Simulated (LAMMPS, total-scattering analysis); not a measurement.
**Total scattering from 31SiO2-58GeO2-4Fe2O3-4K2O-3Na2O (mol %) at 300 K**

The model: classical molecular dynamics (LAMMPS) with the Morse and Coulomb pair potential with partial charges (Pedone, Malavasi, Menziani, Cormack and Segre, J. Phys. Chem. B 110, 11780 (2006)); 601 atoms; 601 atoms placed at random at 3.17 g/cm^3, melted at 3500 K for 8 ps, cooled at 150 K/ps. Composition: Si 10.2, Ge 19.0, Fe 2.7, K 2.3, Na 1.7, O 64.2 atom %. Production: 20 frames 0.4 ps apart at 300 K, zero pressure.

The totals are in Faber–Ziman form. Below 4 Å⁻¹ the partials are summed on the cell's own reciprocal vectors (from 0.30 Å⁻¹) and folded with a Gaussian of σ = 0.07 Å⁻¹; above it they are transforms of g(r) out to 10.3 Å, tapered over the last 40 %. X-rays take neutral-atom form factors, neutrons coherent lengths (Si 4.15071, Ge 8.185, Fe 9.45, K 3.67, Na 3.63, O 5.8037 fm). G(r) = 4πrρ₀[g(r) − 1] carries the resolution of a Lorch-windowed transform up to 20 Å⁻¹. The patterns are simulated, not measured. The potential has fixed partial charges and no three-body term, so angles and changes of cation coordination with composition are its weak points, and some glasses come out too dense.

Predict the density, the maxima of S(Q) and G(r), and the first shells.

Density 3.375 g/cm³, ρ₀ = 0.0685 Å⁻³. Mean square displacements over the run: Si 0.04, Ge 0.04, Fe 0.04, K 0.26, Na 0.96, O 0.06 Å²; the sample is rigid on the time of the run.

Maxima of S(Q), Q in Å⁻¹ (height): X-ray: 1.98 (1.48), 4.44 (1.58), 6.16 (1.07), 8.03 (1.21), 11.83 (1.11), 15.53 (1.06); neutron: 1.75 (1.24), 4.84 (1.39), 7.71 (1.21), 12.00 (1.09), 15.53 (1.05). Weak or low-Q maxima rest on few vectors and may or may not be a real pre-peak: neutron 0.53 (0.53).

```tsv
Q (Å⁻¹)	X-ray	neutron
0.60	-0.03	0.40
0.85	-0.12	0.23
1.10	0.05	0.39
1.35	0.35	0.61
1.60	1.09	1.02
1.85	1.45	1.18
2.10	1.35	0.91
2.35	0.85	0.50
2.60	0.64	0.60
2.85	0.39	0.72
3.10	0.39	0.79
3.35	0.65	0.89
3.60	0.91	0.91
3.85	1.01	0.95
4.10	1.29	1.06
4.35	1.55	1.22
4.60	1.51	1.34
4.85	1.22	1.38
5.10	0.92	1.31
5.35	0.78	1.10
5.60	0.81	0.91
5.85	0.96	0.83
6.10	1.07	0.80
6.35	1.02	0.77
6.60	0.87	0.75
6.85	0.75	0.80
7.10	0.78	0.92
7.35	0.95	1.09
7.60	1.11	1.20
7.85	1.19	1.19
8.10	1.21	1.14
8.35	1.16	1.09
8.60	1.08	1.05
8.85	0.98	1.01
9.10	0.91	0.96
9.35	0.92	0.95
9.60	0.96	0.96
9.85	0.97	0.95
10.10	0.97	0.95
10.35	0.96	0.94
10.60	0.93	0.93
10.85	0.93	0.93
11.10	0.96	0.97
11.35	1.04	1.03
11.60	1.10	1.07
11.85	1.11	1.09
```

Maxima of G(r), r in Å (Å⁻²): X-ray: 1.72 (2.89), 3.31 (2.57), 4.36 (1.01), 6.04 (0.13), 7.43 (0.28); neutron: 1.72 (3.24), 2.71 (0.78), 3.35 (0.02), 4.34 (0.82), 5.18 (0.27), 7.47 (0.20).

| pair | first peak (Å) | g there | first minimum (Å) | g there | neighbours | X-ray weight (f = Z) | neutron weight |
| --- | --- | --- | --- | --- | --- | --- | --- |
| Si–O | 1.61 | 21.6 | 2.06 | 0.00 | 4.0 O per Si, 0.6 Si per O | 0.08 | 0.08 |
| Ge–O | 1.73 | 19.1 | 2.22 | 0.04 | 4.1 O per Ge, 1.2 Ge per O | 0.32 | 0.31 |
| Fe–O | 1.98 | 7.8 | 2.64 | 0.18 | 5.2 O per Fe, 0.2 Fe per O | 0.04 | 0.05 |
| Na–O | 2.27 | 2.7 | 2.92 | 0.60 | 3.8 O per Na, 0.1 Na per O | 0.01 | 0.01 |
| O–O | 2.71 | 3.8 | 3.62 | 0.63 | 8.6 | 0.14 | 0.37 |
| K–O | 2.89 | 2.2 | 4.02 | 0.83 | 11.2 O per K, 0.4 K per O | 0.02 | 0.02 |
| K–Na | 3.02 | 2.7 | 4.22 | 0.37 | 0.4 Na per K, 0.5 K per Na | 0.00 | 0.00 |
| Si–Na | 3.07 | 2.0 | 4.04 | 0.57 | 0.3 Na per Si, 1.8 Si per Na | 0.00 | 0.00 |
| Si–Si | 3.15 | 6.6 | 3.52 | 0.07 | 1.3 | 0.01 | 0.00 |
| Si–Fe | 3.23 | 4.5 | 3.90 | 0.03 | 0.5 Fe per Si, 1.8 Si per Fe | 0.01 | 0.01 |

Bonded neighbours (only these pairs count: cutoffs Si–O 2.06 Å, Ge–O 2.22 Å, Fe–O 2.64 Å, K–O 4.02 Å, Na–O 2.92 Å): Si: 4 100 %; Ge: 4 87 %, 5 13 %; Fe: 4 12 %, 5 55 %, 6 33 %; K: 7 3.6 %, 8 5.4 %, 9 5.4 %, 10 20 %, 11 25 %, 12 27 %, 13 5.4 %, 14 1.8 %, 15 5.4 %, 16 1.8 %; Na: 2 2.5 %, 3 30 %, 4 50 %, 5 10 %, 6 7.5 %. For K–O and Na–O g doesn't fall to zero at the cutoff, so those shares hang on where it is put. Bridging oxygens per network former of four or fewer bonds: Si: Q1 1.6 %, Q2 1.6 %, Q3 25 %, Q4 72 %; Ge: Q2 3.0 %, Q3 22 %, Q4 75 %. Oxygen by network formers bound (Si, B, P, Ge and Al count): one 15 %, two 85 %. O–Si–O peak at 106°, O–Ge–O peak at 106° and Ge–O–Ge peak at 146°. These counts come from 4 frames.

Anions around each cation, with the position of the first peak: K 11.2 (K–O 2.89 Å, to 4.02 Å, a soft count), Na 3.8 (Na–O 2.27 Å, to 2.92 Å, a soft count), Fe 5.2 (Fe–O 1.98 Å, to 2.64 Å) and Ge 4.1 (Ge–O 1.73 Å, to 2.22 Å). The weights that differ most between the probes (X-ray, neutron): O–O 0.14 and 0.37, Ge–Ge 0.19 and 0.06 and Si–Ge 0.09 and 0.04.

The first neutron maximum, at 1.75 Å⁻¹, has Q r₁ = 3.0 with the shortest distance r₁, far below the 7.7 of dense packing: it marks order on a period of 2π/Q = 3.6 Å, beyond the first neighbours.

Run time: 69 s on 1 thread of AMD EPYC 9R14 (Zen 4), shared host (LAMMPS, dynamics of 22270 steps in all, K14Na10Fe16Si61Ge114O386, 601 atoms).

[Logs are printed without paths, hosts, clocks, repeated set-up lines and the standing remarks that a program may print on its own settings, such as how far it seeks lower states.]
